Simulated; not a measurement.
# V_C (site 2) (+2) in a 108-atom cell of SiC (P6_3mc), part 2 of 2

Aim: the structure, spin and electronic states of V_C (site 2) in SiC (P6_3mc) with charge +2. The model is a cell of 108 host atoms with 1 C taken out.

Plane-wave PAW DFT, r2SCAN; relaxation and single points of a defect supercell at fixed charge in a uniform background.

So far: The structure; Geometry, r2SCAN.

### Step 3. Single point

Level of this step: plane-wave PAW DFT, r2SCAN; single point of a charged defect supercell on the structure relaxed with r2SCAN; PAW set soft_1.

The relaxed structure is kept and the sampling changed to a 2×2×2 shifted mesh. This run also reports how far each state near the gap is spread.

The sampling is now a 2×2×2 shifted mesh.

qp2.point/input.yaml reads:

```yaml
crystal:
  checkpoint: "../qp2.relax.run"
  host: checkpoint
total_charge: 2
basis:
  ecutwfc: 500
  xc_grid: 2
hamiltonian:
  xc: r2scan
  pseudopotentials: { kind: paw, paw: { folder: soft_1 } }
kpoints:
  mp_grid: { grid: [2, 2, 2], shift: [0.5, 0.5, 0.5] }
scf:
  occupations: { method: fermi_dirac, width: 0.01 }
  max_iter: 80
output:
  forces: true
  eigenvalues: true
  charged_corrections:
    epsilon: [7.09, 7.09, 7.35]
    static_epsilon: [10.43, 10.43, 10.95]
    defect_position: [0.666667, 0.666667, 0.374367]
  eigenstates: { localisation: true }
  populations: true
checkpoint:
  read: "../qp2.relax.run"
  write: "../qp2.point.run"
  compress: false
  write_wavefunctions: false
  write_every: 100000
```

Command:

```bash
$ dft run input.yaml --threads 8 --pin off --max-ram 15073MiB --backend cpu --events-out ev --progress --plain --runs-dir out
```

Numbers of over 12 decimals in the logs are rounded to 6 here.

Log:

```text
[...]
crystal.checkpoint: the structure is that of <dir>, a `relax` run, at its step 7: its result, under r2scan at a charge of 2 e; 107 atoms read, 0 with a starting moment; crystal.structure_sha256 for this input is
[...]
Crystal: 107 atoms, lattice volume = 1116.095 Å³
Basis set: ecut = 500 eV, 28399 PW (Γ), exchange–correlation on 144×144×240 points (8 copies of the dense FFT grid, shifted against one another)
Bands: 320, of which v1, the nominal top of the filled ones, is band 213 counted from 1 (212 counted from 0)
Symmetry: 1 space group operations
[...]
k-points: 4 of 8 (time reversal used)
[...]
SCF iter   6: F=-47897.201476 eV  HF=-47897.201476 eV  |F-HF|=2.25e-9  |Δ(HF+E_count)|=   7.31e-7  Δρ=2.77e-6  dr2=8.97e-8  dr2_τ=7.10e-9  ethr=2.35e-11  ⟨swp⟩=8.8  Hψ=6929  notcnv=0
SCF 1 converged in 6 iterations: F = -47897.201476 eV  dr2 = 8.97e-8
[...]
SCF converged after 6 iterations
Free energy (F): -47897.201476 eV
[...]
Internal energy: -47897.201476 eV  (E = F + TS)
E sigma→0 (E₀):  -47897.201476 eV
Fermi energy:    10.238284 eV
[...]
--- Forces (eV/Å), atoms counted from 1 ---
  atom   1  Si     0.04207806    -0.02309781     0.03695785
  atom   2  Si     0.18872087    -0.10608317    -0.16807922
  [... 5 atoms left out ...]
  atom   8  C     -0.09997980     0.02139541     0.08459289
  [... 23 atoms left out ...]
  atom  32  C      0.10641779     0.02465772    -0.04611000
  [... 17 atoms left out ...]
  atom  50  Si     0.04694064     0.01508024    -0.04374301
  [... 7 atoms left out ...]
  atom  58  C      0.03057597    -0.08770100    -0.06773535
  [... 3 atoms left out ...]
  atom  62  Si    -0.09806281     0.04879835     0.01016471
  [... 7 atoms left out ...]
  atom  70  C      0.04803345    -0.02593379     0.00114381
  [... 21 atoms left out ...]
  atom  92  C      0.04015925    -0.11078364    -0.04541789
  [... 5 atoms left out ...]
  atom  98  Si     0.01973423    -0.05003282    -0.02819334
  [... 2 atoms left out ...]
  atom 101  Si     0.07676139    -0.03677704     0.10260946
  [... 3 atoms left out ...]
  atom 105  C      0.08706779     0.02425960    -0.05429079
  [... 2 atoms left out ...]
  max |Σ_I F_I| component: 7.42e-2 eV/Å
[...]
F Makov-Payne    = n/a  (the rows are of the electrons' constant alone; dft place-levels tells what screens the charge)
[...]
--- Band table (eV) ---
[...]
[... further k-points left out ...]
--- Löwdin populations: 107 sites ---
  site symbol       q [e]
     0     Si      2.9188
     1     Si      2.9154
  [... 5 atoms left out ...]
     7      C      4.9579
  [... 23 atoms left out ...]
    31      C      4.9514
  [... 17 atoms left out ...]
    49     Si      3.0733
  [... 7 atoms left out ...]
    57      C      4.9438
  [... 3 atoms left out ...]
    61     Si      3.0961
  [... 7 atoms left out ...]
    69      C      4.9436
  [... 21 atoms left out ...]
    91      C      4.9515
  [... 5 atoms left out ...]
    97     Si      3.0734
  [... 2 atoms left out ...]
   100     Si      3.0734
  [... 3 atoms left out ...]
   104      C      4.9438
  [... 2 atoms left out ...]
  spilling = 0.010135 (of n_electrons = 426.000000)
```

Elapsed: 3.5 min, on 8 threads of Arm Neoverse N1, shared host; peak memory 7.9 GiB.

Under r2SCAN at a 2×2×2 shifted mesh the largest force component on this structure is 0.19 eV/Å, so it isn't at rest in these settings.

States next to the filling edge at the first k-point, on the run's own zero (eigenstates.tsv). The participation number counts the atoms that a state is spread over, of 107; bands count from 0.

| spin | band | energy (eV) | occupation | participation | largest share on | share |
| --- | --- | --- | --- | --- | --- | --- |
| both | 207 | 8.645 | 2.00 | 58.5 | C43 | 0.04 |
| both | 208 | 8.686 | 2.00 | 61.9 | C79 | 0.04 |
| both | 209 | 8.816 | 2.00 | 72.1 | C55 | 0.03 |
| both | 210 | 8.864 | 2.00 | 69.2 | C81 | 0.03 |
| both | 211 | 8.992 | 2.00 | 76.7 | C12 | 0.02 |
| both | 212 | 9.078 | 2.00 | 56.3 | C19 | 0.03 |
| both | 213 | 11.118 | 0.00 | 10.1 | Si50 | 0.22 |
| both | 214 | 11.299 | 0.00 | 14.0 | Si101 | 0.22 |
| both | 215 | 11.513 | 0.00 | 10.7 | Si62 | 0.25 |
| both | 216 | 12.231 | 0.00 | 98.5 | Si64 | 0.02 |
| both | 217 | 12.422 | 0.00 | 83.4 | Si101 | 0.05 |

Under r2SCAN at the first k-point of a 2×2×2 shifted mesh, the highest filled state is spread over 56 of 107 atoms, and the lowest empty one, 2.04 eV above it, is spread over 10 of 107 atoms.

Löwdin populations of the atoms near the centre, and their excess over far atoms of the same element, which can also hold differences between inequivalent host sites (the log counts sites from 0):

| atom | distance from the centre (Å) | electrons | excess |
| --- | --- | --- | --- |
| Si62 | 1.99 | 3.096 | 0.167 |
| Si98 | 2.00 | 3.073 | 0.145 |
| Si50 | 2.01 | 3.073 | 0.145 |
| Si101 | 2.03 | 3.073 | 0.145 |
| C105 | 3.06 | 4.944 | -0.022 |
| C32 | 3.06 | 4.951 | -0.015 |
| C58 | 3.06 | 4.944 | -0.022 |
| C92 | 3.06 | 4.952 | -0.015 |

From the caveats of place-levels on the r2SCAN run of this state at a 2×2×2 shifted mesh, each cut to its opening words:

- charge +2: it parts from the run at its places by a charge that spreads by about 1.7 Å along one vector (1.4 Å or more is wide), by its potential at epsilon [7.09, 7.09, [...]
- charge +2: its alignment with the host at atomic sites is doubtful: the mean over the far sites moves by -0.0502 eV from their farther parts to their nearer, more than [...]

### Step 4. Outcome

```yaml
charge: +2
total_moment: none, the run has no spin polarisation
energy_gained_in_the_first_finished_relaxation_of_this_state_as_set_up: 4.16 eV, from the randomly displaced start
largest_displacement_from_the_ideal_sites: 0.13 Å
atoms_nearest_to_the_centre: Si 1.99, Si 2.00, Si 2.01, Si 2.03, C 3.06, C 3.06, C 3.06, C 3.06, C 3.07, C 3.07, C 3.07, C 3.07, C 3.07, C 3.08 Å
highest_filled_state_at_the_first_k_point: spread over 56 of 107 atoms
lowest_empty_state_at_the_first_k_point: 2.04 eV above it, spread over 10 of 107 atoms
```

At charge +2 the cell relaxes by 4.16 eV from its start (a figure that depends in part on that start) in its first finished relaxation; after the last one (r2SCAN) atoms stand up to 0.13 Å from the ideal sites; at the first k-point the highest filled state is spread over 56 of 107 atoms and the lowest empty one lies 2.04 eV above it. place-levels (r2SCAN) holds charge +2 at 0 μB (lowest) and 2 μB (1.66 eV over the lowest), and puts (+2/+1) at 1.22 eV above the valence top, with a gap of 2.37 eV. The energy fell by 4.157 eV from the randomly displaced start; against the sites as typed, Si101 ends farthest off, by 0.13 Å, once the mean shift is taken out. Against a neutral run at the same places, place-levels reads the difference in charge as wide (1.67 Å where it is widest against the cell, wide from 1.39 Å); the carrier so read can be that of either run. What this leaves open: r2SCAN makes the gap too small and tends to spread out bound carriers; force components of up to 0.19 eV/Å remain in a run at the final settings.

[Logs are printed without paths, hosts, clocks, repeated set-up lines and the standing remarks that a program may print on its own settings, such as how far it seeks lower states.]

[Hosts, paths, dates, database ids (printed as entryN), source tags and the programs' standing remarks are cut or masked in the printed files.]

[A defect's name tells the site on which it was built; relaxed atoms can leave that site.]

[For some hosts the program warned that the k-mesh of the response run may be too coarse for force constants and the static dielectric constant; such warnings are not shown here.]
